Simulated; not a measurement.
**GdMgNi4: parallel and opposed starts**

Aim: find out whether GdMgNi4 carries moments, and which collinear order costs least.

Calculated with an electronic-structure code; PBEsol with U = 6 eV on Gd f; plane-wave spin-polarised DFT, collinear, default PAW files, self-consistent single point.

## Step 1: Starting point

Symmetry: F-43m, No. 216, cubic system. The conventional cell has a = 6.963 Å, b = 6.963 Å, c = 6.963 Å, α = 90.00°, β = 90.00°, γ = 90.00°. Gd has 12 Ni at 2.89 Å and 4 Mg at 3.02 Å nearest. Nearest to Mg lie 12 Ni at 2.88 Å and 4 Gd at 3.02 Å. Nearest to Ni lie 6 Ni at 2.43 to 2.49 Å and 3 Mg at 2.88 Å and 3 Gd at 2.89 Å. Farther neighbours are not listed.

## Step 2: Order 1, typed as ferro +++++

The first start has every moment pointing the same way.

Input file input.yaml:

```yaml
crystal:
  lattice:
    - [0.0, 3.4814687601, 3.4814687601]
    - [3.4814687601, 0.0, 3.4814687601]
    - [3.4814687601, 3.4814687601, 0.0]
  atoms:
    - { symbol: Gd, position: [0.0, 0.0, 0.0], spin: 7.0 }
    - { symbol: Mg, position: [0.75, 0.75, 0.75] }
    - { symbol: Ni, position: [0.37639294, 0.37639294, 0.37639294], spin: 1.0 }
    - { symbol: Ni, position: [0.87082117, 0.37639294, 0.37639294], spin: 1.0 }
    - { symbol: Ni, position: [0.37639294, 0.37639294, 0.87082117], spin: 1.0 }
    - { symbol: Ni, position: [0.37639294, 0.87082117, 0.37639294], spin: 1.0 }
magnetization:
  spin_polarized: true
kpoints:
  mp_grid: { grid: [8, 8, 8] }
hamiltonian:
  xc: pbesol
  hubbard:
    sites: [{ species: Gd, l: f, u_eff: 6.0 }]
    projectors: ortho-atomic
scf:
  occupations: { method: fermi_dirac, width: 0.15 }
  lower_state_search: "off"
checkpoint:
  write: ground.run
  compress: false
  write_wavefunctions: false
  write_every: 100000
```

On the command line:

```console
$ dft run input.yaml --threads 4 --pin off --max-ram 8192MiB --backend cpu --events-out ev --progress --plain --runs-dir out
```

Numbers of over 12 decimals in the logs are rounded to 6 here.

The program printed:

```text
band count auto-derived: 68, from the close of a first SCF at 67 (N_el = 100.0; filled up to band 50; 67 by the electrons, moments and atoms)
Engine: dft, aarch64-unknown-linux-gnu
Pseudopotentials: kind: paw
Pseudopotential: Gd, paw, valence charge 18, recommended cutoff 420 eV (normal), Gd.paw
Pseudopotential: Mg, paw, valence charge 10, recommended cutoff 420 eV (normal), Mg.paw
Pseudopotential: Ni, paw, valence charge 18, recommended cutoff 420 eV (normal), Ni.paw
Functional definition: PBEsol
  exchange = pbesol_x
  correlation = pbesol_c
Crystal: 6 atoms, lattice volume = 84.395 Å³
Basis set: ecut = 420 eV, 1639 PW (Γ)
Bands: 67, of which v1, the nominal top of the filled ones, is band 50 counted from 1 (49 counted from 0)
Symmetry: 24 space group operations
Space group: F-43m (ITA 216), of the structure as read, at distance tolerance 4.4e-5 Å
Magnetic group: BNS 216.74 (UNI 1576), of the structure as read, at distance tolerance 4.4e-5 Å
k-points: 29 of 512 (time reversal used)
Non-local potential: Gd, projectors of the file, l = 0: 3, l = 1: 2, l = 2: 2, l = 3: 3
Non-local potential: Mg, projectors of the file, l = 0: 3, l = 1: 2, l = 2: 1
Non-local potential: Ni, projectors of the file, l = 0: 3, l = 1: 2, l = 2: 3, l = 3: 1
PAW form: soft (Blöchl's): semilocal exchange-correlation on the pseudo side does not see the compensation charge
PAW frozen core: Gd, regenerated for the run's functional, and the local potential with it (the file was generated under x = pbe(κ = 0.804, μ = 0.219515), c = pbe(β = 0.066725))
PAW frozen core: Mg, regenerated for the run's functional, and the local potential with it (the file was generated under x = pbe(κ = 0.804, μ = 0.219515), c = pbe(β = 0.066725))
PAW frozen core: Ni, regenerated for the run's functional, and the local potential with it (the file was generated under x = pbe(κ = 0.804, μ = 0.219515), c = pbe(β = 0.066725))
PAW one-centre angular grid: Gd, 590 points (default); XC on 64 Gauss nodes
PAW one-centre angular grid: Mg, 110 points (default); XC on 64 Gauss nodes
PAW one-centre angular grid: Ni, 590 points (default); XC on 64 Gauss nodes
Initial density: superposition of atomic densities (chi_scale 0.1, normalization cell, long waves kept (reshape's long-wave potential 0.00 eV rms))
Starting moments: Σ|m| = 11 μB on 5 of 6 sites
Initial wavefunctions: pseudopotential atomic-orbital guess
Functional: x = pbesol(κ = 0.804, μ = 0.123457), c = pbesol(β = 0.046)
SCF iter   1: F=—  HF=-34359.229325 eV  |F-HF|=—  |Δ(HF+E_count)|=         —  Δρ=1.86e-1 (↑1.73e-1 ↓1.86e-1)  dr2=3.69e0  dr2_m=2.34e1  M=9.093 μB ∫|m|=9.129 μB  β_m=0.30  ethr=3.10e-3  ⟨swp⟩=5.8  Hψ=12432  notcnv=0  defer=17
preconditioner: auto → Kerker (q_TF=auto, 2.807 Å⁻¹)  [metal: Δε(μ)=0.013 eV  Ē_g=9.383 eV  σ=0.150 eV  W_gap=0.02  n_scr=26 (ndim 8)  ℏωp=30.8 eV  f_vac=0.000  D(μ)=5.55/eV (n_scr^D=58)]
spin=Collinear: Kerker preconditioning applied to the charge; magnetization (m = ρ↑ − ρ↓) channel mixes plain (no charge-response kernel on spin).
SCF iter   2: F=—  HF=-34360.369236 eV  |F-HF|=—  |Δ(HF+E_count)|=    1.14e0  Δρ=1.49e-1 (↑1.15e-1 ↓1.49e-1)  dr2=2.45e0  dr2_m=1.33e1  M=8.367 μB ∫|m|=8.442 μB  β_m=0.30  ethr=3.10e-3  ⟨swp⟩=2.4  Hψ=6920  notcnv=0  defer=124
SCF iter   3: F=—  HF=-34361.202953 eV  |F-HF|=—  |Δ(HF+E_count)|=   8.34e-1  Δρ=1.03e-1 (↑8.71e-2 ↓1.03e-1)  dr2=7.88e-1  dr2_m=6.89e0  M=8.253 μB ∫|m|=8.339 μB  β_m=0.30  ethr=2.45e-3  ⟨swp⟩=2.0  Hψ=4758  notcnv=0  defer=130
SCF iter   4: F=—  HF=-34361.600758 eV  |F-HF|=—  |Δ(HF+E_count)|=   3.98e-1  Δρ=7.37e-2 (↑6.90e-2 ↓7.37e-2)  dr2=2.42e-1  dr2_m=3.92e0  M=8.081 μB ∫|m|=8.177 μB  β_m=0.30  ethr=7.88e-4  ⟨swp⟩=2.4  Hψ=7164  notcnv=0  defer=128
SCF iter   5: F=—  HF=-34361.733509 eV  |F-HF|=—  |Δ(HF+E_count)|=   1.33e-1  Δρ=5.60e-2 (↑5.60e-2 ↓5.17e-2)  dr2=2.83e-2  dr2_m=2.23e0  M=7.963 μB ∫|m|=8.062 μB  β_m=0.30  ethr=2.42e-4  ⟨swp⟩=2.4  Hψ=6131  notcnv=0  defer=128
SCF iter   6: F=—  HF=-34361.924948 eV  |F-HF|=—  |Δ(HF+E_count)|=   1.91e-1  Δρ=4.26e-2 (↑4.26e-2 ↓3.61e-2)  dr2=6.70e-2  dr2_m=1.19e0  M=7.863 μB ∫|m|=7.963 μB  β_m=0.30  ethr=2.83e-5  ⟨swp⟩=2.4  Hψ=7939  notcnv=0  defer=127
SCF iter   7: F=—  HF=-34361.998271 eV  |F-HF|=—  |Δ(HF+E_count)|=   7.33e-2  Δρ=3.25e-2 (↑3.25e-2 ↓2.70e-2)  dr2=3.97e-2  dr2_m=6.81e-1  M=7.748 μB ∫|m|=7.848 μB  β_m=0.30  ethr=2.83e-5  ⟨swp⟩=2.1  Hψ=5438  notcnv=0  defer=119
SCF iter   8: F=—  HF=-34362.031466 eV  |F-HF|=—  |Δ(HF+E_count)|=   3.32e-2  Δρ=2.42e-2 (↑2.14e-2 ↓2.42e-2)  dr2=5.23e-3  dr2_m=4.01e-1  M=7.642 μB ∫|m|=7.737 μB  β_m=0.30  ethr=2.83e-5  ⟨swp⟩=2.2  Hψ=5995  notcnv=0  defer=119
Mixer restart at iter 8: flushing history
spin-set hold released at iteration 8 (site moments contracting): the magnetisation degrees of freedom join the quasi-Newton model from the next iteration; the mixer history was flushed
SCF iter   9: F=—  HF=-34362.057613 eV  |F-HF|=—  |Δ(HF+E_count)|=   2.61e-2  Δρ=1.88e-2 (↑1.72e-2 ↓1.88e-2)  dr2=1.84e-3  dr2_m=2.50e-1  M=7.561 μB ∫|m|=7.652 μB  β_m=0.64  ethr=5.23e-6  ⟨swp⟩=2.0  Hψ=5278  notcnv=0  defer=119
[...]
SCF iter  11: F=—  HF=-34362.119229 eV  |F-HF|=—  |Δ(HF+E_count)|=   1.27e-2  Δρ=1.13e-2 (↑1.13e-2 ↓2.64e-3)  dr2=1.06e-1  dr2_m=1.55e-2  M=7.146 μB ∫|m|=7.282 μB  β_m=0.90  ethr=1.84e-6  ⟨swp⟩=2.8  Hψ=8477  notcnv=0  defer=124
SCF iter  12: F=—  HF=-34362.126140 eV  |F-HF|=—  |Δ(HF+E_count)|=   6.91e-3  Δρ=7.08e-3 (↑3.91e-3 ↓7.08e-3)  dr2=5.73e-2  dr2_m=3.51e-3  M=7.022 μB ∫|m|=7.456 μB  β_m=0.70  ethr=1.84e-6  ⟨swp⟩=3.0  Hψ=9405  notcnv=0  defer=126
SCF iter  13: F=—  HF=-34362.113728 eV  |F-HF|=—  |Δ(HF+E_count)|=   1.24e-2  Δρ=9.48e-4 (↑9.48e-4 ↓2.19e-4)  dr2=7.72e-4  dr2_m=1.89e-4  M=6.938 μB ∫|m|=7.583 μB  β_m=0.76  ethr=1.84e-6  ⟨swp⟩=2.5  Hψ=8030  notcnv=0  defer=123
SCF iter  14: F=—  HF=-34362.113776 eV  |F-HF|=—  |Δ(HF+E_count)|=   4.74e-5  Δρ=2.58e-4 (↑9.24e-5 ↓2.58e-4)  dr2=3.47e-5  dr2_m=1.33e-5  M=6.920 μB ∫|m|=7.619 μB  β_m=0.88  ethr=7.72e-7  ⟨swp⟩=2.0  Hψ=4565  notcnv=0  defer=120
SCF iter  15: F=—  HF=-34362.113828 eV  |F-HF|=—  |Δ(HF+E_count)|=   5.23e-5  Δρ=3.03e-4 (↑2.23e-4 ↓3.03e-4)  dr2=1.55e-4  dr2_m=1.53e-6  M=6.917 μB ∫|m|=7.630 μB  β_m=0.88  ethr=3.47e-8  ⟨swp⟩=2.0  Hψ=5802  notcnv=0  defer=120
SCF iter  16: F=—  HF=-34362.113813 eV  |F-HF|=—  |Δ(HF+E_count)|=   1.50e-5  Δρ=3.29e-5 (↑1.37e-5 ↓3.29e-5)  dr2=2.38e-7  dr2_m=3.96e-7  M=6.915 μB ∫|m|=7.634 μB  β_m=0.94  ethr=3.47e-8  ⟨swp⟩=2.0  Hψ=4988  notcnv=0  defer=120
SCF iter  17: F=-34362.113813 eV  HF=-34362.113813 eV  |F-HF|=1.14e-8  |Δ(HF+E_count)|=   1.92e-7  Δρ=3.40e-6 (↑2.79e-6 ↓3.40e-6)  dr2=7.77e-9  dr2_m=3.63e-9  M=6.914 μB ∫|m|=7.636 μB  ethr=1.00e-10  ⟨swp⟩=10.4  Hψ=14355  notcnv=0
SCF 1, on 67 bands, converged in 17 iterations: F = -34362.113813 eV; the run's SCF on all bands comes behind
  greatest PAW one-centre occupation: 1.001 electrons in one spin orbital (limit 2), on the Ni atom at site 2 (counted from 0), in its partial waves of l = 1
The result of the SCF on 67 bands, without forces or a stress, told ahead of the SCF on all bands, whose result is the run's:
SCF converged after 17 iterations
Magnetization: 6.9142 μB (53.4571 up, 46.5429 down)
Absolute magnetization: 7.6361 μB (∫|ρ↑−ρ↓|, with the PAW one-centre terms)
Spin contamination: 0.4259 ħ² per cell (⟨S²⟩ above its minimum at these occupations)
Per-site moments (μB) at R_I (Å): [(7.055799, 1.191982), (0.011700, 1.189569), (-0.087312, 1.004164), (-0.087312, 1.004164), (-0.087312, 1.004164), (-0.087312, 1.004164)]
Free energy (F): -34362.113813 eV
Harris-Foulkes:  -34362.113813 eV  (|F-HF|=1.14e-8)
Internal energy: -34361.759544 eV  (E = F + TS)
E sigma→0 (E₀):  -34361.936679 eV
Entropy (-TS):   -0.354269 eV (-59.045 meV/atom)
Fermi energy:    15.642969 eV
--- Per-component energies (eV) ---
  E_band       = -1532.031044
  E_kinetic    = 1622.975627
  E_local      = -18964.758466  (includes V_loc(G=0)·N_el)
  E_nonlocal   = 2930.125843
  E_hartree    = 7931.070869
  E_xc         = -602.422877
  E_vxc        = -732.405118  (∫ρ·V_xc dr)
  E_hubbard    = 0.132763  (on-site DFT+U / exact-exchange correction)
  E_vhub       = -20.833044  (the Hubbard potential's part of the band-sum identity)
  E_paw        = -13008.201560  (= ΣΔE_a)
  E_vpaw       = -2229.284022  (= ΣTr[D̂ρ^β])
  E_aug_tail   = 0.001951  (compensation charges beyond the density's cutoff)
  E_ewald      = -14272.192883
  E_core_change = 1.509188  (= ΣΔE_core)
  E_smearing   = -0.354269  (= −TS)
  E_closure    = -0.000000  (closes the sum)
  Σ components = -34362.113813   (vs F -34362.113813, Δ=0.00e0)
--- Band table (eV; the first three rows and the last of 58) ---
  k-point 0 ↑: bands = [... 46 lower, 14.8288, 14.8288, 14.8288, 15.4858, 15.4858, 15.4858, 15.8174, 15.8174, ... 13 higher]
  k-point 1 ↑: bands = [... 46 lower, 14.8246, 14.8459, 14.8459, 15.1341, 15.1341, 15.1853, 15.8174, 15.8342, ... 13 higher]
  k-point 2 ↑: bands = [... 46 lower, 14.4369, 14.8143, 14.8469, 14.8469, 15.0407, 15.0407, 15.8174, 15.9893, ... 13 higher]
  k-point 28 ↓: bands = [... 46 lower, 15.4680, 15.6123, 17.5190, 18.4476, 18.6011, 19.1477, 19.5022, 19.5334, ... 13 higher]
Bands: 68, of which v1, the nominal top of the filled ones, is band 50 counted from 1 (49 counted from 0)
Initial density: handed on by an earlier stage of this run
Starting moments: Σ|m| = 11 μB on 5 of 6 sites; this step starts from the density that it was given
iter 1 solved again at ethr=1.82e-8 eV; its pass at ethr=3.10e-3 eV (dr2=1.82e-5 eV) is discarded
SCF iter   1: F=—  HF=-34362.113813 eV  |F-HF|=—  |Δ(HF+E_count)|=         —  Δρ=4.15e-6 (↑2.06e-6 ↓4.15e-6)  dr2=6.07e-9  dr2_m=4.12e-9  M=6.914 μB ∫|m|=7.636 μB  β_m=0.30  ethr=1.82e-8  ⟨swp⟩=4.0  Hψ=27641  notcnv=0
preconditioner: auto → Kerker (q_TF=auto, 2.807 Å⁻¹)  [metal: Δε(μ)=0.008 eV  Ē_g=10.028 eV  σ=0.150 eV  W_gap=0.01  n_scr=26 (ndim 8)  ℏωp=30.8 eV  f_vac=0.000  D(μ)=4.63/eV (n_scr^D=58)]
spin=Collinear: Kerker preconditioning applied to the charge; magnetization (m = ρ↑ − ρ↓) channel mixes plain (no charge-response kernel on spin).
SCF iter   2: F=-34362.113813 eV  HF=-34362.113813 eV  |F-HF|=8.88e-9  |Δ(HF+E_count)|=   1.95e-8  Δρ=3.44e-6 (↑3.44e-6 ↓2.22e-6)  dr2=1.08e-8  dr2_m=2.85e-9  M=6.914 μB ∫|m|=7.636 μB  ethr=6.07e-12  ⟨swp⟩=7.0  Hψ=14440  notcnv=0
SCF 2 converged in 2 iterations: F = -34362.113813 eV  dr2 = 1.08e-8
  greatest PAW one-centre occupation: 1.001 electrons in one spin orbital (limit 2), on the Ni atom at site 3 (counted from 0), in its partial waves of l = 1
SCF converged after 19 iterations (17 of them on 67 bands)
Magnetization: 6.9141 μB (53.4571 up, 46.5429 down)
Absolute magnetization: 7.6362 μB (∫|ρ↑−ρ↓|, with the PAW one-centre terms)
Spin contamination: 0.4259 ħ² per cell (⟨S²⟩ above its minimum at these occupations)
Per-site moments (μB) at R_I (Å): [(7.055800, 1.191982), (0.011701, 1.189569), (-0.087316, 1.004164), (-0.087316, 1.004164), (-0.087316, 1.004164), (-0.087316, 1.004164)]
Free energy (F): -34362.113813 eV
Harris-Foulkes:  -34362.113813 eV  (|F-HF|=8.88e-9)
Internal energy: -34361.759543 eV  (E = F + TS)
E sigma→0 (E₀):  -34361.936678 eV
Entropy (-TS):   -0.354270 eV (-59.045 meV/atom)
Fermi energy:    15.642981 eV
--- Per-component energies (eV) ---
  E_band       = -1532.029020
  E_kinetic    = 1622.975710
  E_local      = -18964.748918  (includes V_loc(G=0)·N_el)
  E_nonlocal   = 2930.123733
  E_hartree    = 7931.063065
  E_xc         = -602.423113
  E_vxc        = -732.405438  (∫ρ·V_xc dr)
  E_hubbard    = 0.132760  (on-site DFT+U / exact-exchange correction)
  E_vhub       = -20.833045  (the Hubbard potential's part of the band-sum identity)
  E_paw        = -13008.201037  (= ΣΔE_a)
  E_vpaw       = -2229.282557  (= ΣTr[D̂ρ^β])
  E_aug_tail   = 0.001951  (compensation charges beyond the density's cutoff)
  E_ewald      = -14272.192883
  E_core_change = 1.509188  (= ΣΔE_core)
  E_smearing   = -0.354270  (= −TS)
  E_closure    = 0.000000  (closes the sum)
  Σ components = -34362.113813   (vs F -34362.113813, Δ=0.00e0)
--- Band table (eV; the first three rows and the last of 58) ---
  k-point 0 ↑: bands = [... 46 lower, 14.8289, 14.8289, 14.8289, 15.4858, 15.4858, 15.4858, 15.8174, 15.8174, ... 14 higher]
  k-point 1 ↑: bands = [... 46 lower, 14.8246, 14.8459, 14.8459, 15.1341, 15.1341, 15.1853, 15.8174, 15.8343, ... 14 higher]
  k-point 2 ↑: bands = [... 46 lower, 14.4369, 14.8143, 14.8469, 14.8469, 15.0407, 15.0407, 15.8174, 15.9893, ... 14 higher]
  k-point 28 ↓: bands = [... 46 lower, 15.4680, 15.6123, 17.5190, 18.4476, 18.6012, 19.1477, 19.5023, 19.5335, ... 14 higher]
Occupation matrices written to <dir>
```

Wall time 27 s (4 threads of Arm Neoverse V1, shared host); peak memory 0.62 GiB; 1.7 min of CPU time.

In the SCF lines HF is the Harris–Foulkes energy and dr2 the Hartree energy of the density residual, in eV; the loop may stop once dr2 is under the threshold and the program's other checks hold. Hψ counts applications of the Hamiltonian.

Site moment by atom:

| atom | site moment (μB) |
| --- | --- |
| Gd1 | 7.06 |
| Mg2 | 0.01 |
| Ni3 | -0.09 |
| Ni4 | -0.09 |
| Ni5 | -0.09 |
| Ni6 | -0.09 |

The run ends ferromagnetic, with moments up to 7.06 μB; some typed moments fell under 0.15 μB.

## Step 3: Run 2 (ferri +++−−)

Now an order with opposed moments, at the same cutoff and smearing.

input.yaml, as its differences from that of step 2:

```diff
@@ -10,4 +10,4 @@
     - { symbol: Ni, position: [0.87082117, 0.37639294, 0.37639294], spin: 1.0 }
-    - { symbol: Ni, position: [0.37639294, 0.37639294, 0.87082117], spin: 1.0 }
-    - { symbol: Ni, position: [0.37639294, 0.87082117, 0.37639294], spin: 1.0 }
+    - { symbol: Ni, position: [0.37639294, 0.37639294, 0.87082117], spin: -1.0 }
+    - { symbol: Ni, position: [0.37639294, 0.87082117, 0.37639294], spin: -1.0 }
 magnetization:
```

The program printed:

```text
[...]
Crystal: 6 atoms, lattice volume = 84.395 Å³
Basis set: ecut = 420 eV, 1639 PW (Γ)
Bands: 67, of which v1, the nominal top of the filled ones, is band 50 counted from 1 (49 counted from 0)
Symmetry: 4 space group operations
[...]
k-points: 95 of 512 (time reversal used)
[...]
Starting moments: Σ|m| = 11 μB on 5 of 6 sites
[...]
SCF iter   1: F=—  HF=-34359.365095 eV  |F-HF|=—  |Δ(HF+E_count)|=         —  Δρ=1.94e-1 (↑1.65e-1 ↓1.94e-1)  dr2=3.67e0  dr2_m=2.35e1  M=7.307 μB ∫|m|=9.268 μB  β_m=0.30  ethr=3.10e-3  ⟨swp⟩=5.8  Hψ=41050  notcnv=0  defer=43
[...]
SCF iter  22: F=-34362.113813 eV  HF=-34362.113813 eV  |F-HF|=5.22e-8  |Δ(HF+E_count)|=   2.15e-8  Δρ=5.29e-6 (↑4.22e-6 ↓5.29e-6)  dr2=4.73e-8  dr2_m=1.75e-9  M=6.914 μB ∫|m|=7.636 μB  ethr=1.00e-10  ⟨swp⟩=8.8  Hψ=37190  notcnv=0
SCF 1, on 67 bands, converged in 22 iterations: F = -34362.113813 eV; the run's SCF on all bands comes behind
[...]
SCF converged after 22 iterations
Magnetization: 6.9141 μB (53.4571 up, 46.5429 down)
Absolute magnetization: 7.6363 μB (∫|ρ↑−ρ↓|, with the PAW one-centre terms)
[...]
Per-site moments (μB) at R_I (Å): [(7.055813, 1.191982), (0.011707, 1.189569), (-0.087342, 1.004164), (-0.087342, 1.004164), (-0.087335, 1.004164), (-0.087335, 1.004164)]
Free energy (F): -34362.113813 eV
[...]
Internal energy: -34361.759552 eV  (E = F + TS)
E sigma→0 (E₀):  -34361.936683 eV
Entropy (-TS):   -0.354261 eV (-59.043 meV/atom)
Fermi energy:    15.642918 eV
[...]
--- Band table (eV; the first three rows and the last of 190) ---
  k-point 0 ↑: bands = [... 46 lower, 14.8288, 14.8288, 14.8288, 15.4858, 15.4858, 15.4858, 15.8174, 15.8174, ... 13 higher]
  k-point 1 ↑: bands = [... 46 lower, 14.8245, 14.8458, 14.8458, 15.1341, 15.1341, 15.1853, 15.8174, 15.8342, ... 13 higher]
  k-point 2 ↑: bands = [... 46 lower, 14.4369, 14.8143, 14.8469, 14.8469, 15.0406, 15.0406, 15.8173, 15.9893, ... 13 higher]
  k-point 94 ↓: bands = [... 46 lower, 15.4680, 15.6122, 17.5190, 18.4476, 18.6012, 19.1477, 19.5022, 19.5335, ... 13 higher]
Bands: 68, of which v1, the nominal top of the filled ones, is band 50 counted from 1 (49 counted from 0)
[...]
SCF iter   2: F=-34362.113813 eV  HF=-34362.113813 eV  |F-HF|=4.42e-8  |Δ(HF+E_count)|=   1.84e-8  Δρ=5.40e-6 (↑5.40e-6 ↓3.45e-6)  dr2=4.38e-8  dr2_m=1.21e-9  M=6.914 μB ∫|m|=7.636 μB  ethr=6.78e-11  ⟨swp⟩=6.1  Hψ=45820  notcnv=0
SCF 2 converged in 2 iterations: F = -34362.113813 eV  dr2 = 4.38e-8
[...]
SCF converged after 24 iterations (22 of them on 67 bands)
Magnetization: 6.9141 μB (53.4571 up, 46.5429 down)
Absolute magnetization: 7.6363 μB (∫|ρ↑−ρ↓|, with the PAW one-centre terms)
[...]
Per-site moments (μB) at R_I (Å): [(7.055815, 1.191982), (0.011707, 1.189569), (-0.087344, 1.004164), (-0.087344, 1.004164), (-0.087342, 1.004164), (-0.087342, 1.004164)]
Free energy (F): -34362.113813 eV
[...]
Internal energy: -34361.759542 eV  (E = F + TS)
E sigma→0 (E₀):  -34361.936678 eV
Entropy (-TS):   -0.354271 eV (-59.045 meV/atom)
Fermi energy:    15.643001 eV
[...]
--- Band table (eV; the first three rows and the last of 190) ---
  k-point 0 ↑: bands = [... 46 lower, 14.8289, 14.8289, 14.8289, 15.4858, 15.4858, 15.4858, 15.8175, 15.8175, ... 14 higher]
  k-point 1 ↑: bands = [... 46 lower, 14.8246, 14.8459, 14.8459, 15.1341, 15.1341, 15.1853, 15.8175, 15.8343, ... 14 higher]
  k-point 2 ↑: bands = [... 46 lower, 14.4370, 14.8144, 14.8469, 14.8470, 15.0407, 15.0407, 15.8174, 15.9893, ... 14 higher]
  k-point 94 ↓: bands = [... 46 lower, 15.4681, 15.6123, 17.5191, 18.4476, 18.6012, 19.1477, 19.5023, 19.5336, ... 14 higher]
Occupation matrices written to <dir>
```

Wall time 98 s (4 threads); peak memory 1.1 GiB; 6.4 min of CPU time.

Site moment by atom:

| atom | site moment (μB) |
| --- | --- |
| Gd1 | 7.06 |
| Mg2 | 0.01 |
| Ni3 | -0.09 |
| Ni4 | -0.09 |
| Ni5 | -0.09 |
| Ni6 | -0.09 |

The run ends ferromagnetic, with moments up to 7.06 μB; some typed moments fell under 0.15 μB.

(Part 1 of 2 ends here.)

[Logs and program files are shortened in this print: banners, set-up blocks, solver, clock and traceback lines can be left out without a mark of their own.]

[Logs are printed without paths, hosts, clocks, repeated set-up lines and the standing remarks that a program may print on its own settings, such as how far it seeks lower states.]

[Hosts, paths, dates, database ids (printed as entryN), source tags and the programs' standing remarks are cut or masked in the printed files.]

[Where a cell is said to come from a database of computed structures, the database is the Materials Project.]
